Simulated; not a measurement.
# Is Yb (Fm-3m) a stable metal?, part 2 of 3

Question: is the lattice of Yb (Fm-3m) stable, and if so, what are its coupling constant and resistivity?

DFT PBE, scalar-relativistic, plane waves, PAW.

So far. Step 3 (Relaxation): The largest force is now zero by symmetry and the largest stress component 0.0062 GPa, small enough for phonons. The relaxed cell has a = 5.220 Å (conventional setting).

## (4) Lattice stability: q 2×2×2, k 6×6×6

Before any scattering is computed, the phonons show whether the structure is a minimum.

Contents of input.yaml:

```yaml
crystal:
  lattice:
    - [0.0, 2.6097767791, 2.6097767791]
    - [2.6097767791, 0.0, 2.6097767791]
    - [2.6097767791, 2.6097767791, 0.0]
  atoms:
    - { symbol: Yb, position: [0.0, 0.0, 0.0] }
kpoints:
  mp_grid: { grid: [6, 6, 6] }
hamiltonian:
  xc: pbe
scf:
  occupations: { method: methfessel_paxton, width: 0.2 }
output:
  eigenvalues: true
phonons:
  method: dfpt
  qmesh: [2, 2, 2]
  temperatures: { t_max: 1000, t_step: 50 }
  qpath:
    path:
      - [[0.0, 0.0, 0.0], [0.5, 0.0, 0.5], [0.625, 0.25, 0.625]]
      - [[0.375, 0.375, 0.75], [0.0, 0.0, 0.0], [0.5, 0.5, 0.5], [0.5, 0.25, 0.75], [0.5, 0.0, 0.5]]
    npoints: 10
```

Launch:

```
$ dft run input.yaml --threads 4 --pin off --max-ram 10240MiB --backend cpu --events-out ev --progress --plain --runs-dir out
```

Numbers of over 12 decimals in the logs are rounded to 6 here.

Output:

```text
[...]
Crystal: 1 atoms, lattice volume = 35.550 Å³
Basis set: ecut = 420 eV, 725 PW (Γ), exchange–correlation on 50×50×50 points (8 copies of the dense FFT grid, shifted against one another)
Bands: 16, of which v1, the nominal top of the filled ones, is band 12 counted from 1 (11 counted from 0)
Symmetry: 48 space group operations
k-points: 16 of 216
[...]
SCF iter   1: F=—  HF=-13795.025448 eV  |F-HF|=—  |Δ(HF+E_count)|=         —  Δρ=3.12e-2  dr2=2.65e-1  ethr=3.10e-3  ⟨swp⟩=4.8  Hψ=1172  notcnv=0
[...]
SCF iter  11: F=-13794.958178 eV  HF=-13794.958178 eV  |F-HF|=1.82e-12  |Δ(HF+E_count)|=  1.84e-10  S|Δr|=    0.00e0  Δρ=9.01e-8  dr2=7.91e-13  ethr=1.00e-12  ⟨swp⟩=6.4  Hψ=1641  notcnv=0
SCF 1 converged in 11 iterations: F = -13794.958178 eV  dr2 = 7.91e-13
[...]
NSCF: frozen V_eff on 16 k-points
[...]
DFPT response loops at q = (0, 0, 0) (fractional): preconditioner auto → Kerker (q_TF=auto, 2.555 Å⁻¹) (partly filled bands, converged f_vac=0.000); β = 1.00, the filter's whole step (`scf.mixing.beta` (0.50) is not read by the response loops under this deck's `scf.mixing.preconditioner`; to damp them name `kerker` or `kerker_dos`, under which they read `scf.mixing.beta`, and type it under 1.00, their step now; both keys bind the ground state too); Broyden in place of MSR1
[...]
SCF converged after 11 iterations
Stability not checked: this state was not tested for a lower state beside it, because cold or Methfessel-Paxton smearing, or corrected tetrahedra, fill the levels in a way that the test cannot read (fill_not_monotonic; see scf.lower_state_search)
Free energy (F): -13794.958178 eV
[...]
Internal energy: -13795.074918 eV  (E = F + TS)
E sigma→0 (E₀):  -13794.987363 eV
Entropy (-TS):   0.116740 eV (116.740 meV/atom)
Fermi energy:    10.732598 eV
Step filling:    the computed levels leave a gap of 0.0431 eV = 0.2 smearing widths at the electron count; against every level under it full and every level over it empty, smearing changes F+E_penalty+E_count by +44.809 meV and its σ→0 estimate by +15.624 meV
[...]
--- Band table (eV; the first three rows and the last of 16) ---
  k-point 0: bands = [... 8 lower, 10.4971, 10.6060, 10.6060, 10.6060, 13.7008, 13.7008, 13.7008, 15.8631]
  k-point 1: bands = [... 8 lower, 10.5120, 10.5736, 10.5736, 10.6069, 12.9593, 13.9467, 13.9467, 15.6190]
  k-point 2: bands = [... 8 lower, 10.5125, 10.5607, 10.5607, 10.6088, 11.8139, 13.7399, 13.7399, 16.4123]
  k-point 15: bands = [... 8 lower, 10.5100, 10.5337, 10.5823, 10.6672, 11.2417, 12.0461, 14.4348, 17.9325]
--- Phonons (Γ-DFPT): 1 representative perturbation + reference (Σ response iterations 3) ---
  ASR residual: 9.842e-6 → 0.000e0 eV/Å²; symmetrization residual: 1.625e-10 eV/Å²
  ASR residual per site (eV/Å²): 9.84e-6
  Γ frequencies (cm⁻¹): 0.00 0.00 0.00
--- Phonons (arbitrary-q DFPT): 3 irreducible q on the 2×2×2 mesh ---
  q = [0.0000, 0.0000, 0.0000] (star 1, of the zone-centre solve; hermiticity 1.01e-7, symmetrization 1.65e-5): 0.00 0.00 0.00
  q = [0.0000, 0.0000, -0.5000] (star 4, 1 solved perturbation on 68 of 216 k-point pairs; hermiticity 4.87e-13, symmetrization 8.02e-12): 44.44 44.44 84.02
  q = [0.0000, -0.5000, -0.5000] (star 3, 2 solved perturbations in 76 linear systems a pass and spin channel, the states on 46 of 216 k-point pairs; hermiticity 1.26e-12, symmetrization 1.09e-12): 69.72 69.72 89.09
  sum rule: each row above includes the acoustic sum rule's correction from the zone centre's row sums; it moved no ω² by more than (0.12 cm⁻¹)²
  mesh force constants: q→R imaginary residual 0.00e0; ASR residual 9.842e-6 → 0.000e0 eV/Å²; symmetrization residual 2.665e-15 eV/Å²
  interpolated dispersion: 62 rows × 3 modes
  density of states and harmonic sums: on the 20×20×20 q-mesh, interpolated from the force constants of a 2×2×2 supercell (no non-analytic term)
  largest difference from the sums on the solved wave vectors: F 9.47e-2 eV, S 1.27e-4 and C_V 3.23e-5 eV/K
  zero-point energy: 0.011442 eV/cell   skipped modes (ω ≤ 0): 3   left out of the sums: 1.25e-4 of the cell's modes: C_V's classical limit lies that fraction below 3 k_B per atom; for a crystal, a wire or a layer, F and S can be off by more, and a phonons.interpolated_qmesh denser along its periods is the remedy for the sampling
```

Run time: 3.9 s. Hardware: 4 threads of Arm Neoverse V2, shared host; peak memory 0.47 GiB.

This step gave:

```yaml
gap_by_band_count: 0.04308 eV
metallic_on_mesh: yes
gap_on_the_k_mesh: 0 eV
zero_point_energy: 0.01144 eV/cell
share_of_imaginary_modes_in_the_plain_interpolation_between_solved_wavevectors: 0
highest_frequency_solved_or_plainly_interpolated: 89.1 cm⁻¹
debye_temperature_second_moment: 118 K
```

Solved on the 2×2×2 mesh alone; all other wavevectors are interpolated. Phonon branches along the path, in cm⁻¹:

| point | branch 1 | branch 2 | branch 3 |
| --- | --- | --- | --- |
| Γ | 0 | 0 | 0 |
| halfway | 47 | 47 | 61 |
| X | 70 | 70 | 89 |
| halfway | 68 | 72 | 87 |
| U | 64 | 76 | 82 |
| jump to K | 64 | 76 | 82 |
| halfway | 36 | 49 | 65 |
| Γ | 0 | 0 | 0 |
| halfway | 31 | 31 | 59 |
| L | 44 | 44 | 84 |
| halfway | 55 | 64 | 83 |
| W | 68 | 78 | 78 |
| halfway | 69 | 72 | 86 |
| X | 70 | 70 | 89 |

The phonon branches as a text plot (rows in cm⁻¹):

```
     87 |           *****                                     ***
     84 |         **     **                     ********    **
     80 |        *                             *        ****
     76 |                ******               *          * *
     72 |              **   *  *                        *   ***
     69 |       *   ****                     *         * ********
     65 |         **    ***  ** *                     *
     61 |      * *         *                            *
     58 |                      *            *        * *
     54 |       *           *    *                  ***
     50 |    **              ** *          *       **
     46 |      *                                  **
     43 |                      *  **           ***
     39 |   ***                  *        *   *
     35 |                       *            *
     32 |                         ***       *
     28 |   *                    *       * *
     24 |  *
     20 |  *                      ***     *
     17 |                           **
     13 | *                             **
      9 | *                          *
      6 |                               *
      2 |*                            **
         Γ           X  U|K            Γ         L        W     X
```

Lowest modes at the softest wavevector of the mesh. Modes at q = (0.000, 0.500, 0.000):

| mode | frequency (cm⁻¹) |
| --- | --- |
| 1 | 44.4 |
| 2 | 44.4 |
| 3 | 84.0 |

Displacements in mode 1 (44.4 cm⁻¹), the largest set to 1, in the home cell:
```
Yb1 0.27 1.00 0.73
```

Displacements in mode 3 (84.0 cm⁻¹), the largest set to 1, in the home cell:
```
Yb1  1.00 -1.00  1.00
```

Phonopy on the run's constants, 19x19x19 mesh, Gaussian sigma 2.0 cm⁻¹. The modes, Yb by wavenumber; read off at these points:

wavenumber (cm⁻¹), modes, Yb (1/cm⁻¹/cell) and a bar:
```
    -5.00     0.0000 
    -2.50     0.0000 
     0.00     0.0001 
     2.50     0.0001 
     5.00     0.0003 
     7.50     0.0007 
    10.00     0.0011 
    12.50     0.0019 #
    15.00     0.0032 #
    17.50     0.0032 #
    20.00     0.0048 ##
    22.50     0.0068 ##
    25.00     0.0078 ###
    27.50     0.0102 ###
    30.00     0.0117 ####
    32.50     0.0150 #####
    35.00     0.0186 ######
    37.50     0.0221 ########
    40.00     0.0271 #########
    42.50     0.0363 ############
    45.00     0.0447 ###############
    47.50     0.0502 #################
    50.00     0.0530 ##################
    52.50     0.0559 ###################
    55.00     0.0578 ####################
    57.50     0.0601 #####################
    60.00     0.0640 ######################
    62.50     0.0655 ######################
    65.00     0.0690 ########################
    65.70     0.0691 ########################
    67.50     0.0661 #######################
    70.00     0.0592 ####################
    72.50     0.0540 ###################
    75.00     0.0525 ##################
    77.50     0.0603 #####################
    80.00     0.0822 ############################
    81.10     0.0873 ##############################
    82.50     0.0794 ###########################
    85.00     0.0390 #############
    87.50     0.0123 ####
    90.00     0.0029 #
    92.50     0.0003 
    95.00     0.0000 
    97.50     0.0000
```

Among the solved wavevectors the lowest mode, translations apart, is 44.4 cm⁻¹, so these are real on this k mesh.

## (5) Resistivity: q 2×2×2, k 6×6×6, scattering 8×8×8

The cheapest meshes give a first estimate and the cost of a run.

Edit input.yaml of step 4 so:

```diff
@@ -24 +24,6 @@
     npoints: 10
+  electrical_resistivity:
+    mesh: [8, 8, 8]
+    temperatures: [20.0, 50.0, 80.0, 100.0, 150.0, 200.0, 273.0, 300.0, 400.0, 500.0, 600.0, 800.0]
+  superconductivity: { mesh: [8, 8, 8], eliashberg_equations: false }
+  electron_occupations: "off"
```

Output:

```text
[the first part of the log is left out]
  E_local      = -6267.571526  (includes V_loc(G=0)·N_el)
  E_nonlocal   = 552.164254
  E_hartree    = 2727.431180
  E_xc         = -162.729755
  E_vxc        = -202.577862  (∫ρ·V_xc dr)
  E_paw        = -7355.298750  (= ΣΔE_a)
  E_vpaw       = 114.372346  (= ΣTr[D̂ρ^β])
  E_aug_tail   = 0.000003  (compensation charges beyond the density's cutoff)
  E_ewald      = -3642.815742
  E_smearing   = 0.116740  (= −TS)
  E_closure    = 0.000000  (closes the sum)
  Σ components = -13794.958178   (vs F -13794.958178, Δ=0.00e0)
--- Band table (eV; the first three rows and the last of 16) ---
  k-point 0: bands = ["-40.7367", "-12.9641", "-12.9641", "-12.9641", "5.5973", "10.4231", "10.4971", "10.4971", "10.4971", "10.6060", "10.6060", "10.6060", "13.7008", "13.7008", "13.7008", "15.8631"]
  k-point 1: bands = ["-40.7323", "-13.0564", "-12.9763", "-12.9763", "6.2319", "10.4289", "10.4857", "10.5120", "10.5120", "10.5736", "10.5736", "10.6069", "12.9593", "13.9467", "13.9467", "15.6190"]
  k-point 2: bands = ["-40.7234", "-13.2350", "-13.0006", "-13.0006", "7.8040", "10.4441", "10.4708", "10.5125", "10.5125", "10.5607", "10.5607", "10.6088", "11.8139", "13.7399", "13.7399", "16.4123"]
  k-point 15: bands = ["-40.7132", "-13.2492", "-13.1462", "-13.0968", "10.1680", "10.4840", "10.5002", "10.5020", "10.5100", "10.5337", "10.5823", "10.6672", "11.2417", "12.0461", "14.4348", "17.9325"]
--- Phonons (Γ-DFPT): 1 representative perturbation + reference (Σ response iterations 4) ---
  ASR residual: 1.199e-5 → 0.000e0 eV/Å²; symmetrization residual: 1.625e-10 eV/Å²
  ASR residual per site (eV/Å²): 1.20e-5
  Γ frequencies (cm⁻¹): 0.00 0.00 0.00
--- Phonons (arbitrary-q DFPT): 3 irreducible q on the 2×2×2 mesh ---
  q = [0.0000, 0.0000, 0.0000] (star 1, of the zone-centre solve; hermiticity 8.33e-8, symmetrization 1.36e-5): -0.00 0.00 0.00
  q = [0.0000, 0.0000, -0.5000] (star 4, 1 solved perturbation on 68 of 216 k-point pairs; hermiticity 4.87e-13, symmetrization 9.06e-12): 44.44 44.44 84.02
  q = [0.0000, -0.5000, -0.5000] (star 3, 2 solved perturbations in 76 linear systems a pass and spin channel, the states on 46 of 216 k-point pairs; hermiticity 1.11e-12, symmetrization 1.16e-12): 69.72 69.72 89.09
  sum rule: each row above includes the acoustic sum rule's correction from the zone centre's row sums; it moved no ω² by more than (0.14 cm⁻¹)²
  mesh force constants: q→R imaginary residual 0.00e0; ASR residual 1.199e-5 → 0.000e0 eV/Å²; symmetrization residual 1.776e-15 eV/Å²
  interpolated dispersion: 62 rows × 3 modes
  density of states and harmonic sums: on the 20×20×20 q-mesh, interpolated from the force constants of a 2×2×2 supercell (no non-analytic term)
  largest difference from the sums on the solved wave vectors: F 9.47e-2 eV, S 1.27e-4 and C_V 3.23e-5 eV/K
  zero-point energy: 0.011442 eV/cell   skipped modes (ω ≤ 0): 3   left out of the sums: 1.25e-4 of the cell's modes: C_V's classical limit lies that fraction below 3 k_B per atom; for a crystal, a wire or a layer, F and S can be off by more, and a phonons.interpolated_qmesh denser along its periods is the remedy for the sampling
Error: electrical resistivity: no band crosses the Fermi level on the mesh, and what is asked for on it is of metals alone: remove phonons.electrical_resistivity and phonons.superconductivity, or, if the crystal is a metal, choose a denser mesh (phonons.electrical_resistivity.mesh and phonons.superconductivity.mesh)
The harmonic force constants that this run solved are whole in <dir>
```

Elapsed: 5.3 s, on 4 threads; peak memory 0.47 GiB.

The run ended with an error.

The program's message: “electrical resistivity: no band crosses the Fermi level on the mesh, and what is asked for on it is of metals alone: remove phonons.electrical_resistivity and phonons.superconductivity, or, if the cry …”

No band crosses the Fermi level on this mesh, so there is nothing to scatter: at this level the crystal is a semimetal or has a gap.

## (6) Coupling and resistivity: q 2×2×2, k 8×8×8, scattering 12×12×12

The next rung changes the k mesh of the density and its response; the scattering mesh, which samples the Fermi surface.

input.yaml, the sections that differ from step 5:

```yaml
kpoints:
  mp_grid: { grid: [8, 8, 8] }
phonons:
  method: dfpt
  qmesh: [2, 2, 2]
  temperatures: { t_max: 1000, t_step: 50 }
  qpath:
    path:
      - [[0.0, 0.0, 0.0], [0.5, 0.0, 0.5], [0.625, 0.25, 0.625]]
      - [[0.375, 0.375, 0.75], [0.0, 0.0, 0.0], [0.5, 0.5, 0.5], [0.5, 0.25, 0.75], [0.5, 0.0, 0.5]]
    npoints: 10
  electrical_resistivity:
    mesh: [12, 12, 12]
    temperatures: [20.0, 50.0, 80.0, 100.0, 150.0, 200.0, 273.0, 300.0, 400.0, 500.0, 600.0, 800.0]
  superconductivity: { mesh: [12, 12, 12] }
# crystal, hamiltonian, scf, output: as in step 5
```

Output:

```text
[the first part of the log is left out]
  E_local      = -6267.184882  (includes V_loc(G=0)·N_el)
  E_nonlocal   = 552.117385
  E_hartree    = 2727.101661
  E_xc         = -162.730645
  E_vxc        = -202.578550  (∫ρ·V_xc dr)
  E_paw        = -7355.239780  (= ΣΔE_a)
  E_vpaw       = 114.481056  (= ΣTr[D̂ρ^β])
  E_aug_tail   = 0.000003  (compensation charges beyond the density's cutoff)
  E_ewald      = -3642.815742
  E_smearing   = 0.106614  (= −TS)
  E_closure    = -0.000000  (closes the sum)
  Σ components = -13794.975969   (vs F -13794.975969, Δ=0.00e0)
--- Band table (eV; the first three rows and the last of 29) ---
  k-point 0: bands = ["-40.7495", "-12.9757", "-12.9757", "-12.9757", "5.5970", "10.4082", "10.4847", "10.4847", "10.4847", "10.5923", "10.5923", "10.5923", "13.6954", "13.6954", "13.6954", "15.8566"]
  k-point 1: bands = ["-40.7469", "-13.0299", "-12.9828", "-12.9828", "5.9602", "10.4115", "10.4780", "10.4934", "10.4934", "10.5723", "10.5723", "10.5929", "13.2369", "13.8640", "13.8640", "15.6661"]
  k-point 2: bands = ["-40.7407", "-13.1580", "-13.0000", "-13.0000", "6.9503", "10.4230", "10.4629", "10.5100", "10.5100", "10.5400", "10.5400", "10.5942", "12.3570", "13.9357", "13.9357", "15.8057"]
  k-point 28: bands = ["-40.7260", "-13.2093", "-13.2093", "-13.1092", "10.3754", "10.4401", "10.4887", "10.4887", "10.5063", "10.5063", "10.5669", "10.8283", "11.6126", "11.6126", "13.6871", "17.9265"]
--- Phonons (Γ-DFPT): 1 representative perturbation + reference (Σ response iterations 4) ---
  ASR residual: 6.152e-5 → 0.000e0 eV/Å²; symmetrization residual: 1.870e-11 eV/Å²
  ASR residual per site (eV/Å²): 6.15e-5
  Γ frequencies (cm⁻¹): 0.00 0.00 0.00
--- Phonons (arbitrary-q DFPT): 3 irreducible q on the 2×2×2 mesh ---
  q = [0.0000, 0.0000, 0.0000] (star 1, of the zone-centre solve; hermiticity 1.64e-8, symmetrization 3.02e-7): -0.00 -0.00 0.00
  q = [0.0000, 0.0000, -0.5000] (star 4, 1 solved perturbation on 150 of 512 k-point pairs; hermiticity 3.85e-13, symmetrization 4.33e-12): 45.31 45.31 83.92
  q = [0.0000, -0.5000, -0.5000] (star 3, 2 solved perturbations in 154 linear systems a pass and spin channel, the states on 95 of 512 k-point pairs; hermiticity 4.29e-13, symmetrization 3.04e-12): 70.20 70.20 90.19
  sum rule: each row above includes the acoustic sum rule's correction from the zone centre's row sums; it moved no ω² by more than (0.31 cm⁻¹)²
  mesh force constants: q→R imaginary residual 0.00e0; ASR residual 6.152e-5 → 0.000e0 eV/Å²; symmetrization residual 2.665e-15 eV/Å²
  interpolated dispersion: 62 rows × 3 modes
  density of states and harmonic sums: on the 20×20×20 q-mesh, interpolated from the force constants of a 2×2×2 supercell (no non-analytic term)
  largest difference from the sums on the solved wave vectors: F 9.47e-2 eV, S 1.27e-4 and C_V 3.23e-5 eV/K
  zero-point energy: 0.011541 eV/cell   skipped modes (ω ≤ 0): 3   left out of the sums: 1.25e-4 of the cell's modes: C_V's classical limit lies that fraction below 3 k_B per atom; for a crystal, a wire or a layer, F and S can be off by more, and a phonons.interpolated_qmesh denser along its periods is the remedy for the sampling
Error: electrical resistivity: no band crosses the Fermi level on the mesh, and what is asked for on it is of metals alone: remove phonons.electrical_resistivity and phonons.superconductivity, or, if the crystal is a metal, choose a denser mesh (phonons.electrical_resistivity.mesh and phonons.superconductivity.mesh)
The harmonic force constants that this run solved are whole in <dir>
```

The job ended after 9.4 s (4 threads; peak memory 0.54 GiB).

The run ended with an error.

The program's message: “electrical resistivity: no band crosses the Fermi level on the mesh, and what is asked for on it is of metals alone: remove phonons.electrical_resistivity and phonons.superconductivity, or, if the cry …”

No band crosses the Fermi level on this mesh, so there is nothing to scatter: at this level the crystal is a semimetal or has a gap.

(Continued in part 3 of 3.)

[Logs are printed without paths, hosts, clocks, repeated set-up lines and the standing remarks that a program may print on its own settings, such as how far it seeks lower states.]

[Hosts, paths, dates, database ids (printed as entryN), source tags and the programs' standing remarks are cut or masked in the printed files.]
